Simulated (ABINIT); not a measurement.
## MgO (P6_3mc): a self-consistent loop beyond G0W0, cycle by cycle

Wanted: G0W0 and self-consistent gaps of MgO (P6_3mc), with the cost of the cycles.

Program: ABINIT 10.8.3. Level of theory: LDA and many-body steps on it, plane waves. Results are calculated unless marked as measured.

## 1. Set-up

It takes space group P6_3mc (No. 186, hexagonal). Conventional cell: a = 3.308 Å, b = 3.308 Å, c = 4.983 Å, α = 90.00°, β = 90.00°, γ = 120.00°. Nearest to Mg lie 4 O at 1.97 to 1.99 Å. O has 4 Mg at 1.97 to 1.99 Å nearest. Farther neighbours and most contacts between anions are not listed.

The cell and positions are those that the Materials Project relaxed with its own functionals (PBE, PBE+U or r2SCAN), kept fixed. This is not the form that MgO usually takes at ambient conditions.

## 2. Empty states on the mesh, 3×3×2 mesh, 164 bands

This step: ABINIT 10.8.3; DFT, LDA, plane waves, norm-conserving pseudopotentials.

The sums over transitions need many empty states on a uniform mesh; this step solves for them.

Contents of run.abi:

```
acell 3*1.0 Angstrom
rprim 
  3.307786986490 0.000000000027 0.000000000000
  -1.653893493269 2.864627560595 0.000000000000
  0.000000000000 0.000000000000 4.982881670000
ntypat 2
znucl 12 8
natom 4
typat 1 1 2 2
xred 
  0.333333333333 0.666666666667 0.002159740000
  0.666666666667 0.333333333333 0.502159740000
  0.333333333333 0.666666666667 0.402440260000
  0.666666666667 0.333333333333 0.902440260000
pp_dirpath "pseudos"
pseudos "Mg.upf, O.upf"
ecut 38
ngkpt 3 3 2
nshiftk 1
shiftk 0 0 0
kptopt 1
chksymbreak 0
irdden 1
istwfk *1
nband 164
prtvol 0
optdriver 6
gwr_task "HDIAGO"
paral_kgb 0
occopt 1
indata_prefix "in"
outdata_prefix "out"
tmpdata_prefix "tmp"
```

Command:

```
$ OMP_NUM_THREADS=1 mpirun -n 4 abinit run.abi > log
```

Output:

```text
.Version 10.8.3 of ABINIT. v10.8.2 released Aug 2026.

 Symmetries : space group P6_3 m c (#186); Bravais hP (primitive hexag.)
[... echo of the input left out ...]
== DATASET  1 ==================================================================
-   mpi_nproc: 4, omp_nthreads: 1 (-1 if OMP is not activated)

--- !DatasetInfo
iteration_state: {dtset: 1, }
dimensions: {natom: 4, nkpt: 6, mband: 164, nsppol: 1, nspinor: 1, nspden: 1, mpw: 3588, }
cutoff_energies: {ecut:  38.0, pawecutdg:  -1.0, }
[...]
Direct band gap semiconductor
 Fundamental gap:     3.379 (eV)
   VBM:     1.988 (eV) at k: [ 0.0000E+00,  0.0000E+00,  0.0000E+00]
   CBM:     5.367 (eV) at k: [ 0.0000E+00,  0.0000E+00,  0.0000E+00]
 Direct gap:         3.379 (eV) at k: [ 0.0000E+00,  0.0000E+00,  0.0000E+00]

== END DATASET(S) ==============================================================
================================================================================

 -outvars: echo values of variables after computation  --------
           etotal      0.0000000000E+00
            nband         164
             nkpt           6
          spgroup         186
 [... the other variables as echoed above ...]

 Calculation completed.
```

The job ended after 64 s (4 MPI ranks of Arm Neoverse V1, shared host; peak memory 3 GiB).

Numbers from this step:

| Quantity | Value |
| --- | --- |
| gap | 3.379 eV |
| k of the valence top | 0, 0, 0 |
| k of the conduction bottom | 0, 0, 0 |
| least direct gap | 3.379 eV |
| k points computed | 6 |
| lowest point of the top converged band, above the valence top | 109.8416 eV |

On this mesh the gap is 3.379 eV.

The density comes from a self-consistent run that is not shown.

## 3. Screening, 3×3×2 mesh, 156 bands, screening to 225.9 eV

The RPA dielectric matrix is built and inverted for each q.

This step: RPA screening on LDA, plane waves, norm-conserving pseudopotentials.

Changes to run.abi since step 2:

```diff
@@ -22,10 +22,11 @@
 chksymbreak 0
-irdden 1
 istwfk *1
-nband 164
-prtvol 0
-optdriver 6
-gwr_task "HDIAGO"
-paral_kgb 0
 occopt 1
+irdwfk 1
+optdriver 3
+nband 156
+ecuteps 8.3
+inclvkb 2
+awtr 1
+symchi 1
 indata_prefix "in"
```

Output:

```text
.Version 10.8.3 of ABINIT. v10.8.2 released Aug 2026.

 Symmetries : space group P6_3 m c (#186); Bravais hP (primitive hexag.)
[... echo of the input left out ...]
== DATASET  1 ==================================================================
-   mpi_nproc: 4, omp_nthreads: 1 (-1 if OMP is not activated)

--- !DatasetInfo
iteration_state: {dtset: 1, }
dimensions: {natom: 4, nkpt: 6, mband: 156, nsppol: 1, nspinor: 1, nspden: 1, mpw: 3588, }
cutoff_energies: {ecut:  38.0, pawecutdg:  -1.0, }
electrons: {nelect:   3.20000000E+01, charge:   0.00000000E+00, occopt:   1.00000000E+00, tsmear:   1.00000000E-02, }

 SCREENING: Calculation of the susceptibility and dielectric matrices

 Based on a program developped by R.W. Godby, V. Olevano, G. Onida, and L. Reining.
 Incorporated in ABINIT by V. Olevano, G.-M. Rignanese, and M. Torrent.
.Using double precision arithmetic ; gwpc =  8

[... cell and pseudopotentials left out ...]
--------------------------------------------------------------------------------

 ==== K-mesh for the wavefunctions ====
 Number of points in the irreducible wedge :     6
[... list of points left out ...]
 Together with 12 symmetry operations and time-reversal symmetry
 yields    18 points in the full Brillouin Zone.

 ==== Q-mesh for the screening function ====
 Number of points in the irreducible wedge :     6
[... list of points left out ...]
 Together with 12 symmetry operations and time-reversal symmetry
 yields    18 points in the full Brillouin Zone.

 setmesh: FFT mesh size selected  =    24x   24x   40
          total number of points  =        23040

 vcoul_init : cutoff-mode = AUXILIARY_FUNCTION
 q-points for optical limit:   1
     1)      0.000010    0.000020    0.000030

- screening: taking advantage of time-reversal symmetry
- Maximum band index for partially occupied states nbvw = 16
- Remaining bands to be divided among processors   nbcw = 140
- Number of bands treated by each node ~35

 Number of electrons calculated from density =   32.0000; Expected =   32.0000
 average of density, n =  0.100431
 r_s =    1.3346
 omega_plasma =   30.5696 [eV]

 calculating chi0 at frequencies [eV] :
  1    0.000000E+00    0.000000E+00
  2    0.000000E+00    3.056956E+01

--------------------------------------------------------------------------------
  q-point number  1        q = ( 0.000000, 0.000000, 0.000000) [r.l.u.]
--------------------------------------------------------------------------------
[... chi0 elements left out ...]
 For q-point:  0.000010 0.000020 0.000030
  dielectric constant =   3.1609
  dielectric constant without local fields =   3.4173

  Average fulfillment of the sum rule on Im[epsilon] for q-point    1 :     65.87  [%]
[... wings left out ...]
  q-point number  2        q = ( 0.333333, 0.000000, 0.000000) [r.l.u.]
--------------------------------------------------------------------------------
[... chi0 elements left out ...]
  Average fulfillment of the sum rule on Im[epsilon] for q-point    2 :     70.59  [%]

 [... 4 further q-points ...]
```

It took 27 s on 4 MPI ranks; peak memory 0.78 GiB.

This step gave:

```
ε∞ with local fields, on this mesh, along the program's q direction : 3.161
the same without local fields                                       : 3.417
plasma frequency                                                    : 30.57 eV
plane waves in the screening matrix                                 : 367
```

Local fields lower ε∞ by 8 %. On a Γ-centred mesh this coarse the value itself is usually too large, while a short band sum pulls it down.

## 4. G0W0

The self-energy is evaluated for the states that the input lists, and the levels follow from it, in one-shot runs by the linearised quasiparticle equation.

This step: G0W0 on LDA, plane waves, norm-conserving pseudopotentials.

Changes to run.abi since step 3:

```diff
@@ -25,8 +25,17 @@
 irdwfk 1
-optdriver 3
+optdriver 4
 nband 156
+gwcalctyp 0
+ecutsigx 38
+symsigma 1
+nkptgw 2
+kptgw 
+  0.0000000000 0.0000000000 0.0000000000
+  0.0000000000 0.0000000000 0.5000000000
+bdgw 
+  14 18
+  13 18
 ecuteps 8.3
-inclvkb 2
-awtr 1
-symchi 1
+irdscr 1
+ppmodel 1
 indata_prefix "in"
```

Output:

```text
.Version 10.8.3 of ABINIT. v10.8.2 released Aug 2026.

 Symmetries : space group P6_3 m c (#186); Bravais hP (primitive hexag.)
[... echo of the input left out ...]
== DATASET  1 ==================================================================
-   mpi_nproc: 4, omp_nthreads: 1 (-1 if OMP is not activated)

--- !DatasetInfo
iteration_state: {dtset: 1, }
dimensions: {natom: 4, nkpt: 6, mband: 156, nsppol: 1, nspinor: 1, nspden: 1, mpw: 3588, }
cutoff_energies: {ecut:  38.0, pawecutdg:  -1.0, }
electrons: {nelect:   3.20000000E+01, charge:   0.00000000E+00, occopt:   1.00000000E+00, tsmear:   1.00000000E-02, }

 SIGMA: Calculation of the GW corrections

 Based on a program developped by R.W. Godby, V. Olevano, G. Onida, and L. Reining.
 Incorporated in ABINIT by V. Olevano, G.-M. Rignanese, and M. Torrent.
.Using double precision arithmetic ; gwpc =  8

[... cell and pseudopotentials left out ...]
--------------------------------------------------------------------------------

 ==== K-mesh for the wavefunctions ====
 Number of points in the irreducible wedge :     6
[... list of points left out ...]
 Together with 12 symmetry operations and time-reversal symmetry
 yields    18 points in the full Brillouin Zone.

 ==== Q-mesh for screening function ====
 Number of points in the irreducible wedge :     6
[... list of points left out ...]
 Together with 12 symmetry operations and time-reversal symmetry
 yields    18 points in the full Brillouin Zone.

 vcoul_init : cutoff-mode = AUXILIARY_FUNCTION
 q-points for optical limit:   1
     1)      0.000010    0.000020    0.000030
 setmesh: FFT mesh size selected  =    32x   32x   54
          total number of points  =        55296

 Number of electrons calculated from density =   32.0000; Expected =   32.0000
 average of density, n =  0.100431
 r_s =    1.3346
 omega_plasma =   30.5696 [eV]

 === KS Band Gaps ===
  >>>> For spin  1
   Minimum direct gap =   3.3793 [eV], located at k-point      :   0.0000  0.0000  0.0000
   Fundamental gap    =   3.3793 [eV], Top of valence bands at :   0.0000  0.0000  0.0000
                                       Bottom of conduction at :   0.0000  0.0000  0.0000
 SIGMA fundamental parameters:
 PLASMON POLE MODEL  1
 number of plane-waves for SigmaX                 3549
 number of plane-waves for SigmaC and W            367
 number of plane-waves for wavefunctions          3549
 number of bands                                   156
 number of independent spin polarizations            1
 number of spinorial components                      1
 number of k-points in IBZ                           6
 number of q-points in IBZ                           6
 number of symmetry operations                      12
 number of k-points in BZ                           18
 number of q-points in BZ                           18
 number of frequencies for dSigma/dE                 9
 frequency step for dSigma/dE [eV]                0.25
 number of omega for Sigma on real axis              0
 max omega for Sigma on real axis  [eV]           0.00
 zcut for avoiding poles [eV]                     0.10

 EPSILON^-1 parameters (SCR file):
 dimension of the eps^-1 matrix on file            367
 dimension of the eps^-1 matrix used               367
 number of plane-waves for wavefunctions          3549
 number of bands                                   156
 number of q-points in IBZ                           6
 number of frequencies                               2
 number of real frequencies                          1
 number of imag frequencies                          1

 matrix elements of self-energy operator (all in [eV])

 Perturbative Calculation

--- !SelfEnergy_ee
iteration_state: {dtset: 1, }
kpoint     : [   0.000,    0.000,    0.000, ]
spin       : 1
KS_gap     :    3.379
QP_gap     :    5.679
Delta_QP_KS:    2.300
data: !SigmaeeData |
     Band     E0 <VxcDFT>   SigX SigC(E0)      Z dSigC/dE  Sig(E)    E-E0       E
       14   1.542 -19.106 -24.707   4.062   0.786  -0.272 -20.316  -1.210   0.332
       15   1.542 -19.106 -24.707   4.062   0.786  -0.272 -20.316  -1.210   0.332
       16   1.988 -19.454 -24.889   4.005   0.788  -0.269 -20.581  -1.126   0.862
       17   5.367 -11.254  -6.694  -3.180   0.851  -0.176 -10.081   1.173   6.541
       18  10.323 -11.128  -5.503  -3.833   0.854  -0.171  -9.599   1.529  11.852

--- !SelfEnergy_ee
iteration_state: {dtset: 1, }
kpoint     : [   0.000,    0.000,    0.500, ]
spin       : 1
KS_gap     :    6.495
QP_gap     :    9.115
Delta_QP_KS:    2.620
data: !SigmaeeData |
     Band     E0 <VxcDFT>   SigX SigC(E0)      Z dSigC/dE  Sig(E)    E-E0       E
       13   1.365 -18.976 -24.635   4.089   0.785  -0.274 -20.208  -1.232   0.133
       14   1.365 -18.976 -24.635   4.089   0.785  -0.274 -20.208  -1.232   0.133
       15   1.365 -18.976 -24.635   4.089   0.785  -0.274 -20.208  -1.232   0.133
       16   1.365 -18.976 -24.635   4.089   0.785  -0.274 -20.208  -1.232   0.133
       17   7.860 -13.021  -8.214  -3.151   0.838  -0.193 -11.633   1.388   9.248
       18   7.860 -13.021  -8.214  -3.151   0.838  -0.193 -11.633   1.388   9.248

== END DATASET(S) ==============================================================
================================================================================

 -outvars: echo values of variables after computation  --------
           etotal      0.0000000000E+00
            nband         156
             nkpt           6
          spgroup         186
 [... the other variables as echoed above ...]

 Calculation completed.
```

Run time: 19 s. Hardware: 4 MPI ranks; peak memory 0.87 GiB; 75 s of CPU time.

Numbers from this step:

```yaml
g0w0_gap_on_the_points_computed: 5.679 eV
starting_gap_on_the_mesh: 3.379 eV
k_of_the_valence_top: 0, 0, 0
k_of_the_conduction_bottom: 0, 0, 0
z_at_the_valence_top: 0.788
z_at_the_conduction_bottom: 0.851
least_direct_g0w0_gap_on_the_computed_points: 5.679 eV
```

The gap on the mesh goes from 3.38 eV to 5.68 eV, a correction of +2.30 eV.

## 5. QSGW, cycle 1

This step: QSGW on LDA, plane waves, norm-conserving pseudopotentials.

Changes to run.abi since step 4:

```diff
@@ -27,12 +27,20 @@
 nband 156
-gwcalctyp 0
+gwcalctyp 28
 ecutsigx 38
-symsigma 1
-nkptgw 2
+symsigma 0
+nkptgw 6
 kptgw 
   0.0000000000 0.0000000000 0.0000000000
+  0.3333333333 0.0000000000 0.0000000000
+  0.3333333333 0.3333333333 0.0000000000
   0.0000000000 0.0000000000 0.5000000000
+  0.3333333333 0.0000000000 0.5000000000
+  0.3333333333 0.3333333333 0.5000000000
 bdgw 
-  14 18
-  13 18
+  11 34
+  11 34
+  11 34
+  11 34
+  11 34
+  11 34
 ecuteps 8.3
@@ -40,2 +48,3 @@
 ppmodel 1
+rhoqpmix 0.3
 indata_prefix "in"
```

Output:

```text
.Version 10.8.3 of ABINIT. v10.8.2 released Aug 2026.

 Symmetries : space group P6_3 m c (#186); Bravais hP (primitive hexag.)
[... echo of the input left out ...]
== DATASET  1 ==================================================================
-   mpi_nproc: 4, omp_nthreads: 1 (-1 if OMP is not activated)

--- !DatasetInfo
iteration_state: {dtset: 1, }
dimensions: {natom: 4, nkpt: 6, mband: 156, nsppol: 1, nspinor: 1, nspden: 1, mpw: 3588, }
cutoff_energies: {ecut:  38.0, pawecutdg:  -1.0, }
electrons: {nelect:   3.20000000E+01, charge:   0.00000000E+00, occopt:   1.00000000E+00, tsmear:   1.00000000E-02, }

 SIGMA: Calculation of the GW corrections

 Based on a program developped by R.W. Godby, V. Olevano, G. Onida, and L. Reining.
 Incorporated in ABINIT by V. Olevano, G.-M. Rignanese, and M. Torrent.
.Using double precision arithmetic ; gwpc =  8

[... cell and pseudopotentials left out ...]
--------------------------------------------------------------------------------

 ==== K-mesh for the wavefunctions ====
 Number of points in the irreducible wedge :     6
[... list of points left out ...]
 Together with 12 symmetry operations and time-reversal symmetry
 yields    18 points in the full Brillouin Zone.

 ==== Q-mesh for screening function ====
 Number of points in the irreducible wedge :     6
[... list of points left out ...]
 Together with 12 symmetry operations and time-reversal symmetry
 yields    18 points in the full Brillouin Zone.

 vcoul_init : cutoff-mode = AUXILIARY_FUNCTION
 q-points for optical limit:   1
     1)      0.000010    0.000020    0.000030
 setmesh: FFT mesh size selected  =    32x   32x   54
          total number of points  =        55296

 Number of electrons calculated from density =   32.0000; Expected =   32.0000
[...]
KS_gap     :    7.848
QP_gap     :   11.109
Delta_QP_KS:    3.261
data: !SigmaeeData |
     Band     E_DFT   <VxcDFT>   E(N-1)  <Hhartree>   SigX  SigC[E(N-1)]    Z     dSigC/dE  Sig[E(N)]  DeltaE  E(N)_pert E(N)_diago
[...]
--- !SelfEnergy_ee
iteration_state: {dtset: 1, }
kpoint     : [   0.333,    0.333,    0.500, ]
spin       : 1
KS_gap     :    8.702
QP_gap     :   11.942
Delta_QP_KS:    3.240
data: !SigmaeeData |
     Band     E_DFT   <VxcDFT>   E(N-1)  <Hhartree>   SigX  SigC[E(N-1)]    Z     dSigC/dE  Sig[E(N)]  DeltaE  E(N)_pert E(N)_diago
[...]
33    28.776   -11.643    28.776    40.419    -3.994    -5.526     1.000     0.000    -9.520     2.123    30.899    30.907
       34    28.776   -11.643    28.776    40.419    -3.994    -5.519     1.000     0.000    -9.513     2.130    30.905    30.915

 New Fermi energy :        1.339088E-01 Ha ,    3.643844E+00 eV

 === QP Band Gaps ===
  >>>> For spin  1
   Minimum direct gap =   6.1727 [eV], located at k-point      :   0.0000  0.0000  0.0000
   Fundamental gap    =   6.1727 [eV], Top of valence bands at :   0.0000  0.0000  0.0000
                                       Bottom of conduction at :   0.0000  0.0000  0.0000

 writing QP data on file : out_QPS

 Convergence of QP corrections
 >>>>> For spin  1 <<<<<
.  kptgw no:  1; Maximum DeltaE = (   1.379   0.000) for band index: 17
.  kptgw no:  2; Maximum DeltaE = (   2.316  -0.002) for band index: 24
.  kptgw no:  3; Maximum DeltaE = (   2.407  -0.001) for band index: 24
.  kptgw no:  4; Maximum DeltaE = (   1.654  -0.000) for band index: 17
.  kptgw no:  5; Maximum DeltaE = (   2.176   0.000) for band index: 24
.  kptgw no:  6; Maximum DeltaE = (   1.884  -0.001) for band index: 19

== END DATASET(S) ==============================================================
================================================================================

 -outvars: echo values of variables after computation  --------
           etotal      0.0000000000E+00
            nband         156
             nkpt           6
          spgroup         186
 [... the other variables as echoed above ...]

 Calculation completed.
```

The job ended after 4.2 min (4 MPI ranks; peak memory 1.2 GiB; 17 min of CPU time).

Numbers from this step:

| Item | Value |
| --- | --- |
| quasiparticle gap on the mesh | 6.173 eV |
| gap of the density functional on the mesh | 3.379 eV |
| k of the valence top | 0, 0, 0 |
| k of the conduction bottom | 0, 0, 0 |
| Z at the valence top | 1 |
| Z at the conduction bottom | 1 |
| least direct quasiparticle gap on the computed points | 6.173 eV |

Against G0W0 in ABINIT (3×3×2 mesh, 156 bands, screening to 225.9 eV, Godby-Needs plasmon pole), the gap moves by +0.494 eV.

(Part 1 of 4 ends here.)

[Paths, hosts, dates, memory and timing lines, banners, echoed tables and standing remarks are left out of the program output.]

[Logs are printed without paths, hosts, clocks, repeated set-up lines and the standing remarks that a program may print on its own settings, such as how far it seeks lower states.]

[Runs of the session that timed out or met a known fault of the program may be left out.]

[Hosts, paths, dates, database ids (printed as entryN), source tags and the programs' standing remarks are cut or masked in the printed files.]

[G0W0 gaps are taken among the corrected bands and points alone; a level outside them can change the order at an edge.]

[Where the unnamed code stands beside ABINIT at settings called matched, ABINIT's density can come from a denser mesh and the files from another edition; pairs whose starting gaps differed by over 0.03 eV were left out, so agreement reads better than it is.]
